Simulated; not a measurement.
# Angle-resolved view of trilayer YCl, part 3 of 3

How far below the vacuum do the levels of trilayer YCl lie, and where along the normal do they sit?

DFT, r2SCAN, plane-wave PAW, default files, scalar-relativistic.

So far, work function, upper face (eV): step 3 (relaxation) 4.75; step 4 (bands by layer) 4.74.

### 5. Before relaxation

The unrelaxed cell shows how much of the result comes from relaxation.

The input, input.yaml:

```yaml
crystal:
  lattice:
    - [3.7523, 0.0, 0.0]
    - [-1.87615, 3.249587123, 0.0]
    - [0.0, 0.0, 39.499085]
  atoms:
    - { symbol: Cl, position: [0.666666667, 0.333333333, 0.810122184] }
    - { symbol: "Y", position: [0.333333333, 0.666666667, 0.76724026] }
    - { symbol: "Y", position: [0.0, 0.0, 0.697327463] }
    - { symbol: Cl, position: [0.666666667, 0.333333333, 0.65444554] }
    - { symbol: Cl, position: [0.0, 0.0, 0.577838322] }
    - { symbol: "Y", position: [0.666666667, 0.333333333, 0.534956398] }
    - { symbol: "Y", position: [0.333333333, 0.666666667, 0.465043602] }
    - { symbol: Cl, position: [0.0, 0.0, 0.422161678] }
    - { symbol: Cl, position: [0.333333333, 0.666666667, 0.34555446] }
    - { symbol: "Y", position: [0.0, 0.0, 0.302672537] }
    - { symbol: "Y", position: [0.666666667, 0.333333333, 0.23275974] }
    - { symbol: Cl, position: [0.333333333, 0.666666667, 0.189877816] }
kpoints:
  mp_grid: { grid: [12, 12, 1] }
scf:
  occupations: { method: fermi_dirac, width: 0.02 }
  n_extra_bands: 18
hamiltonian:
  xc: r2scan
  pseudopotentials: { kind: paw }
output:
  forces: true
  write_potential: true
  volumetric_format: []
  efg: { contact_densities: true }
  dos:
    projected: true
    de: 0.05
    e_range: [-30, 12]
    method: { smearing: { sigma: 0.12, scheme: gaussian } }
  eigenstates:
    kpoints:
      - [0.33333333, 0.33333333, 0.0]
      - [0.3125, 0.3125, 0.0]
      - [0.29166667, 0.29166667, 0.0]
      - [0.27083333, 0.27083333, 0.0]
      - [0.25, 0.25, 0.0]
      - [0.22916667, 0.22916667, 0.0]
      # [... 30 more points ...]
      - [0.375, 0.25, 0.0]
      - [0.35416667, 0.29166667, 0.0]
    e_range: [-8.0, 6.0]
    unfold:
      supercell_matrix: [[1, 0, 0], [0, 1, 0], [0, 0, 1]]
      layers:
        axis: 3
        edges: [0.08861, 0.267716, 0.422161, 0.577839, 0.732283, 0.911389]
```

On the command line:

```
dft run input.yaml --threads 4 --pin off --max-ram 12288MiB --backend cpu --events-out ev --progress --plain --runs-dir out
```

It took 33 s on 4 threads of AMD EPYC 9R14 (Zen 4), shared host; peak memory 2.7 GiB; 2.1 min of CPU time.

Numbers from this step:

```
free energy                                    : -29679.7705 eV
energy at zero smearing                        : -29679.7363 eV
smearing term TS                               : 0.06826 eV
Fermi energy                                   : 3.874 eV
share of occupied states in no projected shell : 0.0082 of the occupied states in the window
DOS at the Fermi level                         : 29.95 states/eV/cell
work function, upper face                      : 4.574 eV
work function, lower face                      : 4.574 eV
```

A(k,E), total over k along the path and E. Zero: Fermi level.

Ten even steps from '_' (0.1 eV⁻¹) to '@' (20.7 eV⁻¹), each cell a mean:
```
++++++==--::..::--==++--::::==++++::..__..::::::::::::::==++
____::--==**######++++++**++++++++--::::______________::..__
__________________..==++==++==::__..::::..________..::______
________________..::..________::::______..::::::::__________
______________::..________________::..______________________
________::::::______________________..::::__________________
++++====::::::::::::::::::::::::::::::::--==++++++++++==++++
..::::::__________________________________..::::::::::::::..
________::::..________________________..::..________________
____________..::::..__________..::::::______________________
____________________..::::::::..____________________________
____________________________________________________________
____________________________________________________________
____________________________________________________________
____________________________________________________________
____________..--==++##@@@@@@%%**++==--::::......____________
++++++##%%%%**++****==......::****++==++**%%%%%%%%%%##**++++
####++----++**++--::::::::::::::--++**==::::::::::::--==**##
--==++++==::........::::::::::::......--++++======++==++==--
______________________________________________..____________
____________________________________________________________
____________________________________________________________
```
Columns: k along the path (Å⁻¹) from 0 to 2.64; rows upwards: E (eV) from -7.7 to 3.00.

Peaks of A(k,E) at the labelled points: for each region the eleven nearest the zero at most, each over 6 % of that point's highest, and the highest may be left out; weight and spread sum the levels within three half widths or 0.3 eV, so near peaks share levels. Peaks of the spectral function, the first 40 of 75 rows:

```
point  weight on  E (eV)  A (1/eV)  weight near the peak  rms spread of levels (eV)
    K      total    -5.8     20.59                    12                      0.132
    K      total   -5.68     40.22                    12                      0.132
    K      total   -5.54     16.89                    10                      0.089
    K      total   -5.14     17.39                     6                      0.057
    K      total   -5.02     26.66                     6                      0.057
    K      total    -0.4     19.61                     3                      0.001
    K      total   -0.04     38.33                     6                      0.002
    K      total    2.68     18.35                     6                      0.057
    K      total    2.76     22.16                     6                      0.057
    K        top    -5.8     6.459                 1.999                      0.139
    K        top   -5.52     6.535                 1.998                      0.139
    K        top   -5.14     6.354                 1.001                      0.012
    K        top    -0.4     3.277                   0.5                          0
    K        top   -0.04     6.414                     1                      0.001
    K        top    2.76     5.877                 0.999                      0.023
    K     middle   -5.96     4.028                 2.211                      0.119
    K     middle   -5.68     10.01                 2.212                      0.119
    K     middle   -5.02     6.385                 1.048                      0.011
    K     middle    -0.4     6.403                 0.985                          0
    K     middle   -0.04     12.55                 1.977                      0.001
    K     middle    2.68     6.438                 1.781                      0.069
    K     middle     2.8     6.167                 1.781                      0.069
    Γ      total    -4.6     53.26                    12                       0.04
    Γ      total   -2.18      7.58                     3                      0.099
    Γ      total   -2.06     8.291                     3                      0.099
    Γ      total   -1.94      7.52                     3                      0.099
    Γ      total   -0.14     8.178                     3                      0.078
    Γ      total   -0.06     9.136                     3                      0.078
    Γ      total    0.04      8.17                     3                      0.078
    Γ      total    1.96     36.33                     9                      0.127
    Γ      total    2.22     16.69                     9                      0.127
    Γ      total    2.54     35.02                     7                      0.105
    Γ        top    -5.8     5.712                 0.914                      0.008
    Γ        top    -4.6     11.97                     2                      0.013
    Γ        top   -2.16     1.075                 0.502                      0.086
    Γ        top   -2.06     1.833                 0.502                      0.086
    Γ        top   -1.94     1.099                 0.502                      0.086
    Γ        top   -0.14     1.311                 0.499                      0.068
    Γ        top   -0.06     1.927                 0.499                      0.068
    Γ        top    1.96     6.152                 1.491                      0.128
```

The planar mean, electrostatic potential oscillates, so the rows of the table below give means over windows of 2.37 Å about each position, cut where the curve ends. Its maxima inside the range that stand out by 2 % of the span (Å: eV): 8.2: -4.14, 10.5: 1.10, 12.9: -4.07, 15.1: 4.19, 17.4: -4.07, 19.7: 1.12, 22.1: -4.07, 24.4: 4.19, 26.6: -4.07, 29.0: 1.10, 31.3: -4.14. Its minima: 7.6: -6.57, 9.2: -12.4, 12.0: -12.5, 13.6: -6.59, 16.7: -6.56, 18.3: -12.4, 21.2: -12.4, 22.8: -6.56, 25.9: -6.59, 27.5: -12.5, 30.3: -12.4, 31.9: -6.57.

From the Fermi level. The planar mean, electrostatic potential by z; means over each step:

```
z (Å)  planar mean, electrostatic potential (eV)
 1.19                                       4.57
 3.56                                       4.57
 5.93                                       3.36
 8.29                                      -7.54
10.67                                      -4.03
13.04                                      -6.82
15.41                                       1.47
17.77                                      -8.04
20.14                                      -4.48
22.52                                      -5.12
24.89                                      0.509
27.25                                      -7.70
29.62                                      -5.34
32.00                                      -3.33
34.37                                       4.49
36.74                                       4.57
39.11                                       4.57
```

Levels are drawn here with a half width of 0.05 eV, so heights of A(k,E) don't compare between steps with other widths.

The two runs compared:

```
                               quantity  this run  base run  difference
         work function, upper face (eV)    4.5735    4.7396      -0.166
         work function, lower face (eV)    4.5735    4.7396      -0.166
DOS at the Fermi level (states/eV/cell)    29.952    27.314        2.64
```

One result that differs is the work function, upper face, 4.57 eV against 4.74 eV.

### 6. Summary of results

- work function: 4.74 eV
- Y 4d centre of the filled part above −10 eV, from the plotted curve, middle: -2.24 eV
- Y 4d centre of the filled part above −10 eV, from the plotted curve, layer 3: -2.23 eV

In words: The Fermi level of trilayer YCl lies 4.74 eV below the vacuum. At 21.2 eV the valence spectrum has its highest listed peaks within 10.8 eV at 0.1 eV (Y 4d), 5.0 eV (Cl 3p) and 5.8 eV (Cl 3p). At 1486.7 eV the valence spectrum has its highest listed peaks within 13 eV at 0.1 eV (Y 4d), 5.0 eV (Cl 3p) and 5.8 eV (Cl 3p), and the deeper Y 4p line at 23.8 eV is higher still (without the spin–orbit splitting that a measurement shows). The shell named is the one with most of the intensity, cross sections included, not always the one with most states there. With the starting cell and positions, the work function moves from 4.74 to 4.57 eV.

[Logs are printed without paths, hosts, clocks, repeated set-up lines and the standing remarks that a program may print on its own settings, such as how far it seeks lower states.]

[Hosts, paths, dates, database ids (printed as entryN), source tags and the programs' standing remarks are cut or masked in the printed files.]

[Maps of the electrostatic potential energy from the program leave out the sawtooth potential of an applied field or a dipole correction, so their vacuum need not be flat; work functions include it.]
